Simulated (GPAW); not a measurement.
# Anatase TiO₂: the rise of the in-plane dielectric function from a bootstrap long-range kernel

The refractive index of anatase governs how strongly a white pigment scatters light. An index computed in the random-phase approximation (RPA) leaves out the attraction between the excited electron and its hole. A kernel $-\alpha/q^2$ is the cheapest way to put some of it back. How much does it raise the dielectric function for a field in the $xy$ plane, at zero frequency and below the absorption edge?

## From the Dyson equation to one quadratic

Let $\bar\chi$ be the density response without the long-range Coulomb term, and $\bar v$ the Coulomb interaction with that term removed. In units where $e^2=1$, so that $\alpha$ is a pure number,

$$\bar\chi=\chi_0+\chi_0(\bar v+f_{xc})\bar\chi,\qquad \varepsilon=1-\frac{4\pi}{q^2}\,\bar\chi_{00}.$$

The first approximation lets $f_{xc}=-\alpha/q^2$ act on the head of the matrix alone, the element with both reciprocal-lattice vectors zero. The equation for the head then closes exactly:

$$\frac{1}{\bar\chi_{00}}=\frac{1}{\bar\chi_{00}^{RPA}}-f_{xc}.$$

Written in dielectric functions, this is

$$\varepsilon-1=\frac{\varepsilon_{RPA}-1}{1-\dfrac{\alpha}{4\pi}(\varepsilon_{RPA}-1)}.$$

The second approximation fixes $\alpha$ by the bootstrap condition $f_{xc}=\varepsilon^{-1}(0)/\chi_0(0)$ and keeps it at all frequencies. With $x=\varepsilon_{RPA}(0)-1$ and the independent-particle susceptibility $x_0=\varepsilon_{IP}(0)-1$,

$$\frac{\alpha}{4\pi}=\frac{1}{\varepsilon(0)\,x_0}.$$

Eliminating $\alpha$ at zero frequency gives

$$x_0\varepsilon^2-b\,\varepsilon+x=0,\qquad b=x+x_0+x x_0.$$

The larger root is the physical one; the other lies below 1. Dividing the quadratic by $x_0\varepsilon$ shows what sets the rise:

$$\varepsilon(0)-\varepsilon_{RPA}(0)=\frac{x}{x_0}\left(1-\frac{1}{\varepsilon(0)}\right).$$

For a strongly polarizable crystal with weak local fields, the rise therefore approaches one unit, whatever the size of $\varepsilon_{RPA}$. If $x_0$ is also replaced by $x$, the quadratic reduces to $(\varepsilon-1)^2=\varepsilon x$.

## Anatase in numbers

The fundamental gap of anatase is indirect; the edge meant here is the least direct gap.

| quantity | symbol | value | unit | origin |
| --- | --- | --- | --- | --- |
| origin of the cell | $\text{cell}$ | measured (diffraction) | – | structure |
| k-point mesh of the calculation | $\mathbf{k}$ | 12×12×12 | – | setting of the run |
| cutoff for local fields | $E_{LF}$ | 60 | eV | setting of the run |
| Lorentzian broadening of the spectrum | $\eta$ | 0.1 | eV | setting of the run |
| least direct gap on the mesh, scissors shift included | $E_g^{dir}$ | 3.365 | eV | computed [1] |
| scissors shift in both calculations | $\Delta$ | 1 | eV | chosen condition |
| static RPA dielectric constant with local fields | $\varepsilon_{RPA}(0)$ | 5.397 | – | computed [2] |
| photon energy below the edge | $E_b$ | 2.356 | eV | chosen condition |
| RPA ε₁ there | $\varepsilon_{RPA}(E_b)$ | 6.279 | – | computed [2] |
| static constant without local fields (independent particles) | $\varepsilon_{IP}(0)$ | 5.506 | – | computed [2] |

[1] Computed: GPAW 26.7.0, DFT, LDA, plane-wave PAW (GPAW data sets), scalar-relativistic, bands on a dense mesh at fixed density.

[2] Computed: GPAW 26.7.0, DFT, LDA, plane-wave PAW (GPAW data sets), scalar-relativistic, linear-response TDDFT, optical limit.

The two susceptibilities are

$$x=5.397-1=4.397,\qquad x_0=5.506-1=4.506.$$

The shorter formula, with $x_0$ replaced by $x$, gives

$$\varepsilon^{(1)}(0)=1+\frac{x}{2}+\sqrt{\frac{x^2}{4}+x}=1+\frac{4.397}{2}+\sqrt{9.230}=6.237.$$

Keeping $x_0$ needs the linear coefficient

$$b=4.397+4.506+4.397\times4.506=28.72,$$

and then

$$\varepsilon(0)=\frac{b+\sqrt{b^2-4x x_0}}{2x_0}=\frac{28.72+\sqrt{745.6}}{2\times4.506}=6.217.$$

The static rise and the kernel strength follow:

$$\delta\varepsilon=6.217-5.397=0.820,$$

$$\alpha=\frac{4\pi}{\varepsilon(0)\,x_0}=\frac{4\pi}{6.217\times4.506}=0.449.$$

At $E_b=2.356$ eV, in the green, the same $\alpha$ acts on a larger RPA response:

$$\varepsilon(E_b)=1+\frac{6.279-1}{1-0.449\times(6.279-1)/4\pi}=1+\frac{5.279}{0.8114}=7.506.$$

The rise over the RPA there is about 1.2. Neglecting absorption, the refractive index is

$$n(E_b)=\sqrt{7.506}=2.740.$$

A bound exciton would appear as a zero of the denominator below the edge. It requires

$$\varepsilon_c=1+\frac{4\pi}{\alpha}=1+\frac{4\pi}{0.449}=29.0.$$

| step | symbol | value | unit |
| --- | --- | --- | --- |
| static RPA susceptibility | $x$ | 4.397 | – |
| independent-particle susceptibility | $x_0$ | 4.506 | – |
| static constant, bootstrap with ε₀ ≈ ε_RPA | $\varepsilon^{(1)}(0)$ | 6.237 | – |
| linear coefficient of the quadratic | $b$ | 28.72 | – |
| static constant, bootstrap with ε₀ kept | $\varepsilon(0)$ | 6.217 | – |
| strength of the kernel | $\alpha$ | 0.449 | – |
| rise over the RPA | $\delta\varepsilon$ | 0.820 | – |
| ε₁ at the chosen energy with the kernel | $\varepsilon(E_b)$ | 7.506 | – |
| refractive index there | $n(E_b)$ | 2.740 | – |
| RPA ε₁ needed for a bound exciton | $\varepsilon_c$ | 29.0 | – |

The kernel thus raises the dielectric function by about 15 per cent at zero frequency and by about a fifth at $E_b$. The effect grows towards the edge because $\varepsilon_{RPA}-1$ also stands in the denominator.

## What the agreement tests

The reference is a full matrix solution in linear-response theory on LDA bands, with the kernel on all reciprocal-lattice vectors.

| quantity | estimate | reference | unit | estimate less reference |
| --- | --- | --- | --- | --- |
| static constant, against the full matrix solution with the kernel on all reciprocal-lattice vectors | 6.217 | 6.220 (a) | – | −0.0030 (−0.0 %) |
| static constant with ε₀ ≈ ε_RPA, same reference | 6.237 | 6.220 (a) | – | +0.017 (+0.3 %) |
| rise over the RPA | 0.820 | 0.822 (a) | – | −0.0020 (−0.2 %) |
| ε₁ below the edge | 7.506 | 7.509 (a) | – | −0.0030 (−0.0 %) |

(a) Full calculation, as in [2].

The closeness of the total constants is partly built in, since the computed $\varepsilon_{RPA}$ supplies most of each. The rise is the sharper test, and it too agrees closely. What is confirmed is the reduction to the head, not the kernel's truth for real anatase.

The small shortfall can be argued from the local fields. On a finite reciprocal-lattice vector, the kernel cancels a fraction $\alpha/4\pi$, about four per cent, of the Coulomb term. Local fields lower the static RPA constant from 5.506 to 5.397, by roughly 0.11, so weakening them by four per cent restores roughly 0.004. This has the sign and size of the miss in $\varepsilon(0)$. Rounding in the hand calculation contributes about 0.001, so the last digit deserves no closer reading.

The shorter formula errs the other way. Putting the smaller $x$ in the kernel's denominator makes $\alpha$ too large. Local fields are weak for this polarization, so the price is small; where they are strong, the choice of constant matters more.

The chosen scissors shift matters more for the total than for the rise. If both susceptibilities were a tenth larger, $\varepsilon(0)$ would grow by nearly half a unit, but the rise by only one or two per cent.

## Range of validity

**Frequency.** "Static" here means that the electrons respond while the ions stay fixed. The result applies above the lattice vibrations and well below the direct edge. At lower frequencies, polar phonons add a large ionic contribution.

**Electron–hole coupling.** The kernel imitates the attraction by moving absorption strength to lower energy. In a three-dimensional crystal $\varepsilon_{RPA}$ stays finite at the band edge, so a small $\alpha$ binds nothing. Even a larger static $\alpha$ gives at most one pole below the edge, because $\varepsilon_{RPA}$ rises steadily there and crosses the threshold only once. Anatase has bound excitons at its direct edge for in-plane light; their energies and line shapes call for the Bethe–Salpeter equation.

**Temperature.** The formula assumes a fixed lattice and sharp bands. As heating shifts and broadens the edge, electron–phonon coupling must enter $\varepsilon_{RPA}$ first, most urgently close to the edge.

**Doping.** Free carriers make the static response of the electrons diverge at long wavelength, and the bootstrap $\alpha$ falls to zero. A Drude term and carrier screening then take over.

**Size.** The crystal must be large enough to have a bulk dielectric function. In sheets or particles a few cells across, confinement and the surrounding medium change the screening, and the response has to be calculated for the finite object.

Wall times in the study that this comes from, which may hold more runs than are used here (GPAW, LDA, TiO2, 6 atoms, cutoff 450 eV), all on 1 thread of Arm Neoverse V2, shared host:

| run | k-mesh | local-field cutoff | runs | wall time |
| --- | --- | --- | --- | --- |
| SCF | 8×8×8 | – | 1 | 82 s |
| states at fixed density | 12×12×12 | – | 1 | 5.2 min |
| dielectric function | 12×12×12 | 60 eV | 2 | 76 to 77 s each |

Each time is that of one step. Some steps read the files of earlier runs, which need not all be listed here.

[Starting structures of one or more of these runs were taken from the Crystallography Open Database.]
